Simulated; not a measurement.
# Quasiparticle gap of BaNaBiWO6 (F-43m)

Wanted: the fundamental gap of BaNaBiWO6 (F-43m) with a many-body correction, and what it costs.

Method: PBE, then G0W0 on it, plane waves, PAW.

## (1) The starting structure

It takes space group F-43m (No. 216, cubic). Conventional cell: a = 8.565 Å, b = 8.565 Å, c = 8.565 Å, α = 90.00°, β = 90.00°, γ = 90.00°. Nearest to Na lie 12 O at 3.03 Å. Nearest to Ba lie 12 O at 3.03 Å. Bi has 6 O at 2.33 Å nearest. W has 6 O at 1.95 Å nearest. Nearest to O lie 1 W at 1.95 Å and 1 Bi at 2.33 Å and 2 Ba at 3.03 Å and 2 Na at 3.03 Å. Farther neighbours and most contacts between anions are not listed.

Structure file:

```cif
data_structure
_symmetry_space_group_name_H-M 'F-43m'
_symmetry_Int_Tables_number 216
_cell_length_a 8.5652
_cell_length_b 8.5652
_cell_length_c 8.5652
_cell_angle_alpha 90.000
_cell_angle_beta 90.000
_cell_angle_gamma 90.000
_cell_volume 628.37
loop_
_atom_site_label
_atom_site_type_symbol
_atom_site_symmetry_multiplicity
_atom_site_Wyckoff_symbol
_atom_site_fract_x
_atom_site_fract_y
_atom_site_fract_z
_atom_site_occupancy
Na1 Na 4 c 0.25000 0.25000 0.25000 1
Ba1 Ba 4 d 0.25000 0.25000 0.75000 1
Bi1 Bi 4 a 0.00000 0.00000 0.00000 1
W1 W 4 b 0.50000 0.00000 0.00000 1
O1 O 24 f 0.27200 0.00000 0.00000 1
```

The start is the Materials Project's (PBE, PBE+U or r2SCAN) relaxed structure. Spin-orbit coupling is left out unless a step names it.

## (2) Relaxation

Gaps follow bond lengths, so the structure is brought to rest first.

This step: DFT, PBE, plane waves, PAW; PAW set soft_1.

input.yaml

```yaml
crystal:
  lattice:
    - [0.0, 4.28260784, 4.28260784]
    - [4.28260784, 0.0, 4.28260784]
    - [4.28260784, 4.28260784, 0.0]
  atoms:
    - { symbol: Na, position: [0.75, 0.75, 0.75] }
    - { symbol: Ba, position: [0.25, 0.25, 0.25] }
    - { symbol: Bi, position: [0.0, 0.0, 0.0] }
    - { symbol: W, position: [0.5, 0.5, 0.5] }
    - { symbol: O, position: [0.72799756, 0.27200244, 0.27200244] }
    - { symbol: O, position: [0.27200244, 0.72799756, 0.72799756] }
    - { symbol: O, position: [0.72799756, 0.72799756, 0.27200244] }
    - { symbol: O, position: [0.27200244, 0.27200244, 0.72799756] }
    - { symbol: O, position: [0.27200244, 0.72799756, 0.27200244] }
    - { symbol: O, position: [0.72799756, 0.27200244, 0.72799756] }
kpoints:
  mp_grid: { grid: [4, 4, 4] }
hamiltonian:
  xc: pbe
  pseudopotentials: { kind: paw, paw: { folder: soft_1 } }
scf:
  occupations: { method: fermi_dirac, width: 0.02 }
relax:
  f_tol: 0.02
  max_steps: 60
```

Launch:

```bash
$ dft run input.yaml --threads 2 --pin off --max-ram 92160MiB --backend cuda --events-out ev --progress --plain --runs-dir out --devices 1 --max-vram 13GiB
```

Numbers of over 12 decimals in the logs are rounded to 6 here.

The program printed:

```text
GPUs: using 1 of 1 available (devices: 1).
Engine: dft, x86_64-unknown-linux-gnu
Pseudopotentials: kind: paw
Pseudopotential: Na, paw, valence charge 9, recommended cutoff 420 eV (normal), soft_1/Na.paw
Pseudopotential: Ba, paw, valence charge 10, recommended cutoff 420 eV (normal), soft_1/Ba.paw
Pseudopotential: Bi, paw, valence charge 15, recommended cutoff 420 eV (normal), soft_1/Bi.paw
Pseudopotential: W, paw, valence charge 14, recommended cutoff 420 eV (normal), soft_1/W.paw
Pseudopotential: O, paw, valence charge 6, recommended cutoff 420 eV (normal), soft_1/O.paw
Functional definition: PBE
  parameter kappa = 0.804
  parameter beta = 0.066725
  exchange = pbe_x(kappa = kappa, mu = beta*pi^2/3)
  correlation = pbe_c(beta = beta)
device memory: the entry about to start is reckoned to put 2.6 GiB on a device that reports 50.4 GiB free (of which the cap on the GPU budget leaves the run 13.0 GiB)
GPU FFT provider: cuFFT
GPU libraries: cuBLAS 13.8.2, cuFFT 12.4.0, cuSOLVER 12.3.4
Crystal: 10 atoms, lattice volume = 157.092 Å³
Basis set: ecut = 420 eV, 3119 PW (Γ), exchange–correlation on 90×90×90 points (8 copies of the dense FFT grid, shifted against one another)
Bands: 52, of which v1, the nominal top of the filled ones, is band 42 counted from 1 (41 counted from 0)
Symmetry: 24 space group operations
Space group: F-43m (ITA 216), of the structure as read, at distance tolerance 5.4e-5 Å
k-points: 8 of 64 (time reversal used)
Non-local potential: Na, projectors of the file, l = 0: 3, l = 1: 2, l = 2: 1
Non-local potential: Ba, projectors of the file, l = 0: 3, l = 1: 2, l = 2: 2, l = 3: 2
Non-local potential: Bi, projectors of the file, l = 0: 2, l = 1: 2, l = 2: 2, l = 3: 1
Non-local potential: W, projectors of the file, l = 0: 3, l = 1: 2, l = 2: 2, l = 3: 1
Non-local potential: O, projectors of the file, l = 0: 2, l = 1: 2, l = 2: 1
PAW form: soft (Blöchl's): semilocal exchange-correlation on the pseudo side does not see the compensation charge
PAW one-centre angular grid: Na, 110 points (default); XC on 64 Gauss nodes
PAW one-centre angular grid: Ba, 194 points (default); XC on 64 Gauss nodes
PAW one-centre angular grid: Bi, 590 points (default); XC on 64 Gauss nodes
PAW one-centre angular grid: W, 590 points (default); XC on 64 Gauss nodes
PAW one-centre angular grid: O, 110 points (default); XC on 64 Gauss nodes
Initial density: superposition of atomic densities (chi_scale 0.1, normalization cell, long waves kept (reshape's long-wave potential 0.01 eV rms))
Initial wavefunctions: pseudopotential atomic-orbital guess
GPU buffer pool allocated for 91125 grid points (all kernels)
GPU transforms: local potential and band sums: pruned to the plane-wave sphere, on 45×45×45
Functional: x = pbe(κ = 0.804, μ = 0.219515), c = pbe(β = 0.066725)
SCF iter   1: F=—  HF=-33635.691938 eV  |F-HF|=—  |Δ(HF+E_count)|=         —  Δρ=7.37e-2  dr2=1.57e1  ethr=3.10e-3  ⟨swp⟩=10.9  Hψ=2031  notcnv=0  defer=1
preconditioner: auto → Resta (q_TF=auto, 2.458 Å⁻¹)  ε∞=3.9  [insulator: Δε(μ)=2.754 eV  Ē_g=14.179 eV  σ=0.020 eV  W_gap=1.00  n_scr=50 (ndim 8)  ℏωp=24.1 eV  f_vac=0.000  D(μ)=0.00/eV (n_scr^D=0)  ε∞_Penn≈3.9]
SCF iter   2: F=—  HF=-33631.876029 eV  |F-HF|=—  |Δ(HF+E_count)|=    3.82e0  Δρ=3.39e-2  dr2=1.72e0  ethr=3.10e-3  ⟨swp⟩=3.9  Hψ=1087  notcnv=0  defer=13
SCF iter   3: F=—  HF=-33631.493480 eV  |F-HF|=—  |Δ(HF+E_count)|=   3.83e-1  Δρ=1.35e-2  dr2=3.94e-1  ethr=2.05e-3  ⟨swp⟩=3.8  Hψ=683  notcnv=0  defer=13
SCF iter   4: F=—  HF=-33631.420802 eV  |F-HF|=—  |Δ(HF+E_count)|=   7.27e-2  Δρ=3.55e-3  dr2=3.19e-2  ethr=4.69e-4  ⟨swp⟩=3.8  Hψ=858  notcnv=0  defer=19
SCF iter   5: F=—  HF=-33631.422980 eV  |F-HF|=—  |Δ(HF+E_count)|=   2.18e-3  Δρ=8.28e-4  dr2=1.13e-3  ethr=3.80e-5  ⟨swp⟩=3.8  Hψ=826  notcnv=0  defer=24
SCF iter   6: F=—  HF=-33631.424235 eV  |F-HF|=—  |Δ(HF+E_count)|=   1.26e-3  Δρ=2.44e-4  dr2=1.16e-4  ethr=1.34e-6  ⟨swp⟩=2.0  Hψ=796  notcnv=0  defer=24
SCF iter   7: F=—  HF=-33631.424235 eV  |F-HF|=—  |Δ(HF+E_count)|=   8.92e-8  Δρ=8.73e-5  dr2=2.44e-5  ethr=1.38e-7  ⟨swp⟩=2.0  Hψ=673  notcnv=0  defer=24
SCF iter   8: F=-33631.424227 eV  HF=-33631.424227 eV  |F-HF|=3.48e-7  |Δ(HF+E_count)|=   8.03e-6  Δρ=2.62e-5  dr2=1.47e-6  ethr=1.19e-8  ⟨swp⟩=4.0  Hψ=1437  notcnv=0
SCF 1 converged in 8 iterations: F = -33631.424227 eV  dr2 = 1.47e-6
  greatest PAW one-centre occupation: 1.000 electrons in one spin orbital (limit 2), on the W atom at site 3 (counted from 0), in its partial waves of l = 0
relax step   1: F+E_penalty+E_count = -33631.42422690 eV  Δ(F+E_penalty+E_count) = +0.000e0 eV  max|allowed force component| = 5.850e-1 eV/Å  Δτ_max = 0.0000 Å  (8 SCF iters, dr2 threshold 1.00e-5 eV, accepted)
[...]
relax step   2: F+E_penalty+E_count = -33631.45024601 eV  Δ(F+E_penalty+E_count) = -2.602e-2 eV  max|allowed force component| = 1.410e-1 eV/Å  Δτ_max = 0.0192 Å  (5 SCF iters, dr2 threshold 2.14e-5 eV, accepted)
[...]
relax step   3: F+E_penalty+E_count = -33631.45178182 eV  Δ(F+E_penalty+E_count) = -1.536e-3 eV  max|allowed force component| = 2.222e-4 eV/Å  Δτ_max = 0.0036 Å  (3 SCF iters, dr2 threshold 1.24e-6 eV, accepted)
[...]
relax step   4: F+E_penalty+E_count = -33631.45178200 eV  Δ(F+E_penalty+E_count) = -1.757e-7 eV  max|allowed force component| = 2.902e-4 eV/Å  Δτ_max = 0.0000 Å  (4 SCF iters, accepted)
SCF converged after 4 iterations
Free energy (F): -33631.451782 eV
Harris-Foulkes:  -33631.451782 eV  (|F-HF|=3.49e-10)
Internal energy: -33631.451782 eV  (E = F + TS)
E sigma→0 (E₀):  -33631.451782 eV
Fermi energy:    9.347541 eV
--- Per-component energies (eV) ---
  E_band       = -608.078736
  E_kinetic    = 1944.804248
  E_local      = -6399.706467  (includes V_loc(G=0)·N_el)
  E_nonlocal   = 1069.065944
  E_hartree    = 2355.507792
  E_xc         = -1085.126725
  E_vxc        = -1086.750379  (∫ρ·V_xc dr)
  E_paw        = -25698.564295  (= ΣΔE_a)
  E_vpaw       = -846.513031  (= ΣTr[D̂ρ^β])
  E_aug_tail   = 0.004890  (compensation charges beyond the density's cutoff)
  E_ewald      = -5817.437170
  E_smearing   = -0.000000  (= −TS)
  E_closure    = -0.000000  (closes the sum)
  Σ components = -33631.451782   (vs F -33631.451782, Δ=0.00e0)
--- Forces (eV/Å), atoms counted from 1 ---
  atom   1  Na    -0.00000000     0.00000000    -0.00000000
  atom   2  Ba     0.00000000    -0.00000000    -0.00000000
  atom   3  Bi     0.00000000    -0.00000000    -0.00000000
  atom   4  W     -0.00000000     0.00000000    -0.00000000
  atom   5  O     -0.00029021     0.00000000    -0.00000000
  atom   6  O      0.00029021    -0.00000000    -0.00000000
  atom   7  O      0.00000000    -0.00000000     0.00029021
  atom   8  O     -0.00000000     0.00000000    -0.00029021
  atom   9  O     -0.00000000    -0.00029021     0.00000000
  atom  10  O      0.00000000     0.00029021    -0.00000000
  max |Σ_I F_I| component: 1.86e-17 eV/Å
--- Relaxed structure (4 steps of the walk, 4 accepted, 0 SCFs on fresh bases) ---
  F+E_penalty+E_count = -33631.45178200 eV   max|allowed force component| = 2.902e-4 eV/Å
  atoms:
    - { symbol: Na, position: [0.75, 0.75, 0.75] }
    - { symbol: Ba, position: [0.25, 0.25, 0.25] }
    - { symbol: Bi, position: [0, 0, 0] }
    - { symbol: W, position: [0.5, 0.5, 0.5] }
    - { symbol: O, position: [0.726179, 0.273821, 0.273821] }
    - { symbol: O, position: [0.273821, 0.726179, 0.726179] }
    - { symbol: O, position: [0.726179, 0.726179, 0.273821] }
    - { symbol: O, position: [0.273821, 0.273821, 0.726179] }
    - { symbol: O, position: [0.273821, 0.726179, 0.273821] }
    - { symbol: O, position: [0.726179, 0.273821, 0.726179] }
```

Wall time 6.8 s (1 × NVIDIA H100 80GB HBM3 (shared by 6 runs) with 2 threads of AMD EPYC 7R13 (Zen 3), shared host); peak memory 1 GiB.

Step by step:

```csv
step,energy less that of the first step (eV),largest force component (eV/Å)
1,0.0000,0.5850
2,-0.0260,0.1410
3,-0.0276,0.0002
4,-0.0276,0.0003
```

Forces are held to the 24 operations that the run works with; a distortion that breaks them can't arise in this run.

The atoms that moved most (Å):

```csv
atom,dx,dy,dz,length
O7,0.000,0.000,-0.016,0.016
O6,-0.016,0.000,0.000,0.016
O10,0.000,-0.016,0.000,0.016
O8,0.000,0.000,0.016,0.016
O9,0.000,0.016,0.000,0.016
O5,0.016,0.000,0.000,0.016
```

The relaxed structure:

```cif
data_structure
_symmetry_space_group_name_H-M 'P 1'
_symmetry_Int_Tables_number 1
_cell_length_a 6.0565
_cell_length_b 6.0565
_cell_length_c 6.0565
_cell_angle_alpha 60.000
_cell_angle_beta 60.000
_cell_angle_gamma 60.000
_cell_volume 157.09
loop_
_atom_site_label
_atom_site_type_symbol
_atom_site_fract_x
_atom_site_fract_y
_atom_site_fract_z
_atom_site_occupancy
Na1 Na 0.75000 0.75000 0.75000 1
Ba2 Ba 0.25000 0.25000 0.25000 1
Bi3 Bi 0.00000 0.00000 0.00000 1
W4 W 0.50000 0.50000 0.50000 1
O5 O 0.72618 0.27382 0.27382 1
O6 O 0.27382 0.72618 0.72618 1
O7 O 0.72618 0.72618 0.27382 1
O8 O 0.27382 0.27382 0.72618 1
O9 O 0.27382 0.72618 0.27382 1
O10 O 0.72618 0.27382 0.72618 1
```

## (3) The PBE band structure

Levels along a band path, at the cheap level, show where the edges lie and whether the meshes to come will hold them.

input.yaml

```yaml
crystal:
  lattice:
    - [0.0, 4.28260784, 4.28260784]
    - [4.28260784, 0.0, 4.28260784]
    - [4.28260784, 4.28260784, 0.0]
  atoms:
    - { symbol: Na, position: [0.75, 0.75, 0.75] }
    - { symbol: Ba, position: [0.25, 0.25, 0.25] }
    - { symbol: Bi, position: [0.0, 0.0, 0.0] }
    - { symbol: W, position: [0.5, 0.5, 0.5] }
    - { symbol: O, position: [0.7261785325, 0.2738214675, 0.2738214675] }
    - { symbol: O, position: [0.2738214675, 0.7261785325, 0.7261785325] }
    - { symbol: O, position: [0.7261785325, 0.7261785325, 0.2738214675] }
    - { symbol: O, position: [0.2738214675, 0.2738214675, 0.7261785325] }
    - { symbol: O, position: [0.2738214675, 0.7261785325, 0.2738214675] }
    - { symbol: O, position: [0.7261785325, 0.2738214675, 0.7261785325] }
kpoints:
  mp_grid: { grid: [6, 6, 6] }
  band_path:
    path:
      - [[0.0, 0.0, 0.0], [-0.5, -0.5, 0.0], [-0.375, -0.375, 0.25]]
      - [[-0.375, 0.0, 0.375], [0.0, 0.0, 0.0], [0.0, 0.0, 0.5], [-0.5, -0.25, 0.25], [-0.5, -0.5, 0.0]]
    npoints: 10
hamiltonian:
  xc: pbe
  pseudopotentials: { kind: paw, paw: { folder: soft_1 } }
scf:
  occupations: { method: fermi_dirac, width: 0.02 }
  n_extra_bands: 7
output:
  eigenvalues: true
  forces: true
  stress: true
  write_density: true
  write_potential: true
  elf: true
  volumetric_format: npy
```

The program printed:

```text
[...]
GPUs: using 1 of 1 available (devices: 1).
[...]
GPU FFT provider: cuFFT
GPU libraries: cuBLAS 13.8.2, cuFFT 12.4.0, cuSOLVER 12.3.4
Crystal: 10 atoms, lattice volume = 157.092 Å³
Basis set: ecut = 420 eV, 3119 PW (Γ), exchange–correlation on 90×90×90 points (8 copies of the dense FFT grid, shifted against one another)
Bands: 49, of which v1, the nominal top of the filled ones, is band 42 counted from 1 (41 counted from 0)
Symmetry: 24 space group operations
[...]
k-points: 16 of 216 (time reversal used)
[...]
GPU buffer pool allocated for 91125 grid points (all kernels)
[...]
SCF iter   1: F=—  HF=-33635.621084 eV  |F-HF|=—  |Δ(HF+E_count)|=         —  Δρ=7.33e-2  dr2=1.52e1  ethr=3.10e-3  ⟨swp⟩=12.8  Hψ=3834  notcnv=0
[...]
SCF iter  10: F=-33631.452565 eV  HF=-33631.452565 eV  |F-HF|=5.02e-9  |Δ(HF+E_count)|=   4.84e-8  Δρ=2.22e-6  dr2=7.13e-9  ethr=1.19e-10  ⟨swp⟩=19.2  Hψ=7676  notcnv=0
SCF 1 converged in 10 iterations: F = -33631.452565 eV  dr2 = 7.13e-9
[...]
NSCF: frozen V_eff on 62 k-points
SCF converged after 10 iterations
Free energy (F): -33631.452565 eV
[...]
Internal energy: -33631.452565 eV  (E = F + TS)
E sigma→0 (E₀):  -33631.452565 eV
Fermi energy:    9.347439 eV
[...]
--- Forces (eV/Å), atoms counted from 1 ---
  atom   1  Na    -0.00000000     0.00000000     0.00000000
  atom   2  Ba     0.00000000    -0.00000000     0.00000000
  atom   3  Bi     0.00000000    -0.00000000     0.00000000
  atom   4  W     -0.00000000     0.00000000     0.00000000
  atom   5  O     -0.00083302     0.00000000    -0.00000000
  atom   6  O      0.00083302    -0.00000000     0.00000000
  atom   7  O      0.00000000    -0.00000000     0.00083302
  atom   8  O     -0.00000000     0.00000000    -0.00083302
  atom   9  O     -0.00000000    -0.00083302     0.00000000
  atom  10  O      0.00000000     0.00083302    -0.00000000
  max |Σ_I F_I| component: 1.94e-17 eV/Å
--- Stress (GPa, compression-positive) ---
       -1.519049      -0.000000      -0.000000
        0.000000      -1.519049       0.000000
       -0.000000       0.000000      -1.519049
  P = ⅓ Tr σ = -1.5190 GPa (-15.190 kbar)
--- Band table (eV; the first three rows and the last of 16) ---
  k-point 0: bands = [... 38 lower, 6.6660, 7.5133, 7.5133, 7.5133, 10.8039, 10.8039, 10.8039, 12.1961, ... 3 higher]
  k-point 1: bands = [... 38 lower, 7.2644, 7.4018, 7.4018, 7.4621, 10.7289, 10.8597, 10.8597, 12.2243, ... 3 higher]
  k-point 2: bands = [... 38 lower, 7.1531, 7.1531, 7.3421, 8.0056, 10.5038, 10.8929, 10.8929, 12.3476, ... 3 higher]
  k-point 15: bands = [... 38 lower, 6.7839, 7.0101, 7.1711, 7.3537, 10.7242, 11.1964, 11.5072, 12.5301, ... 3 higher]
```

Wall time 10 s (1 × NVIDIA H100 80GB HBM3 (shared by 6 runs) with 2 threads); peak memory 1.1 GiB; 7.8 s of CPU time.

Reading the cycles: dr2 is the Hartree energy of the density residual (eV), the measure of convergence; HF is the Harris–Foulkes estimate of the energy, which meets the free energy F at convergence.

This step gave:

```yaml
pressure: -1.519 GPa
filled_bands: 42
gap: 2.013 eV
valence_top_at: L
conduction_bottom_at: L
least_direct_gap: 2.013 eV
```

The gap is direct, at (0.000, 0.000, 0.500).

The electronic bands at the labelled points (eV, zero at the top of the highest nominally filled band):

```csv
point,band 39,band 40,band 41,band 42,band 43,band 44,band 45,band 46
Γ,-1.68,-0.83,-0.83,-0.83,2.46,2.46,2.46,3.86
halfway,-1.16,-1.16,-0.90,-0.84,2.33,2.73,2.73,3.48
X,-1.86,-1.48,-1.48,-0.85,2.24,3.17,3.17,4.76
halfway,-1.74,-1.46,-1.44,-0.89,2.28,3.09,3.14,4.77
U,-1.47,-1.36,-1.23,-1.00,2.33,2.90,3.06,4.35
jump to K,-1.47,-1.36,-1.23,-1.00,2.33,2.90,3.06,4.35
halfway,-1.21,-1.10,-0.97,-0.49,2.39,2.43,2.68,3.66
Γ,-1.68,-0.83,-0.83,-0.83,2.46,2.46,2.46,3.86
halfway,-1.06,-1.06,-0.94,-0.68,2.29,2.55,2.55,4.02
L,-1.33,-1.33,-1.07,0.00,2.01,2.53,2.53,4.00
halfway,-1.41,-1.26,-1.11,-0.58,2.32,2.60,2.86,4.00
W,-1.55,-1.22,-1.09,-0.92,2.50,2.68,3.17,3.93
halfway,-1.59,-1.39,-1.37,-0.93,2.32,2.97,3.17,4.44
X,-1.86,-1.48,-1.48,-0.85,2.24,3.17,3.17,4.76
```

ELF in the ac plane of the conventional cell at fractional y = 0.000, with atoms of Bi and W and O within 0.2 Å of it. It is the smooth field of the valence electrons, not physical close to the nuclei.

Ten even steps from '_' (0.01) to '@' (0.80), each cell a mean:
```
::--==--**@@##%%%%==##**++%%==**@@##@@%%----==::
--++==::++@@@@@@##::==####++::++@@@@@@##::--++==
==--::..::**##**--..::====--::::++####==..::----
==--::____..::....--##%%%%%%++....::::..__..::--
@@%%++::________..**@@%%##@@%%--________..==##%%
%%@@%%==________::##@@##**@@@@++________::##@@@@
++@@@@==________..**@@@@@@@@%%--________::##@@##
%%@@##::__________::++**##**--..________..++@@@@
**++--..::====::__..::----::..__..--++--..::++**
++--..--##@@%%++::::========--..--%%@@%%++::::==
####--++@@@@@@%%----++--::====::**@@@@@@%%--++%%
--##++**%%++%%@@====--::--::==--##@@**##%%==##++
++%%==**@@##@@%%----==::::--==--**@@##%%%%==##**
##++::++@@@@@@##::--++==--++==::++@@@@@@##::==##
==--::::++####==..::----==--::..::**##**--..::==
%%%%++....::::..__..::--==--::____..::....--##%%
##@@%%--________..==##%%@@%%++::________..**@@%%
**@@@@++________::##@@@@%%@@%%==________::##@@##
@@@@%%--________::##@@##++@@@@==________..**@@@@
##**--..________..++@@@@%%@@##::__________::++**
--::..__..--++--..::++****++--..::====::__..::--
====--..--%%@@%%++::::==++--..--##@@%%++::::====
::====::**@@@@@@%%--++%%####--++@@@@@@%%----++--
--::==--##@@**##%%==##++--##++**%%++%%@@====--::
```
Columns run along a (8.6 Å), rows up along c (8.6 Å), edges of the conventional cell, whose origin can differ from the input's. Atoms in or near the plane, at fractional coordinates: Bi at (0.00, 0.00), Bi at (0.50, 0.50), W at (0.50, 0.00), W at (0.00, 0.50), O at (0.27, 0.00), O at (0.77, 0.50), O at (0.73, 0.00), O at (0.23, 0.50), O at (0.00, 0.27), O at (0.50, 0.77), O at (0.50, 0.23), O at (0.00, 0.73).

Valence density in the ac plane of the conventional cell at fractional y = 0.000, with atoms of Bi and W and O within 0.2 Å of it. It is the smooth field of the valence electrons, not physical close to the nuclei.

Ten even steps from '0' (0.0 e/Å³) to '9' (7.8 e/Å³), each cell a mean:
```
851003762136751147510037
420001210013420012100013
100000000001100000000000
000000000002210000000000
110000000016730000000001
630000000027940000000015
940000000013410000000027
520000000000100000000014
100000000000000000000001
210000000001210000000001
631024310025641001431025
762159610148962014972147
751147510037851003762136
420012100013420001210013
100000000000100000000001
210000000000000000000002
730000000001110000000016
940000000015630000000027
410000000027940000000013
100000000014520000000000
000000000001100000000000
210000000001210000000001
641001431025631024310025
962014972147762159610148
```
Columns run along a (8.6 Å), rows up along c (8.6 Å), edges of the conventional cell, whose origin can differ from the input's. Atoms in or near the plane, at fractional coordinates: Bi at (0.00, 0.00), Bi at (0.50, 0.50), W at (0.50, 0.00), W at (0.00, 0.50), O at (0.27, 0.00), O at (0.77, 0.50), O at (0.73, 0.00), O at (0.23, 0.50), O at (0.00, 0.27), O at (0.50, 0.77), O at (0.50, 0.23), O at (0.00, 0.73).

[end of part 1 of 2]

[Paths, hosts, dates, memory and timing lines, banners, echoed tables and standing remarks are left out of the program output.]

[Logs are printed without paths, hosts, clocks, repeated set-up lines and the standing remarks that a program may print on its own settings, such as how far it seeks lower states.]

[Runs of the session that timed out or met a known fault of the program may be left out.]

[Cells called generated may have been cut or substituted from an entry of the Crystallography Open Database or the Materials Project.]

[Hosts, paths, dates, database ids (printed as entryN), source tags and the programs' standing remarks are cut or masked in the printed files.]
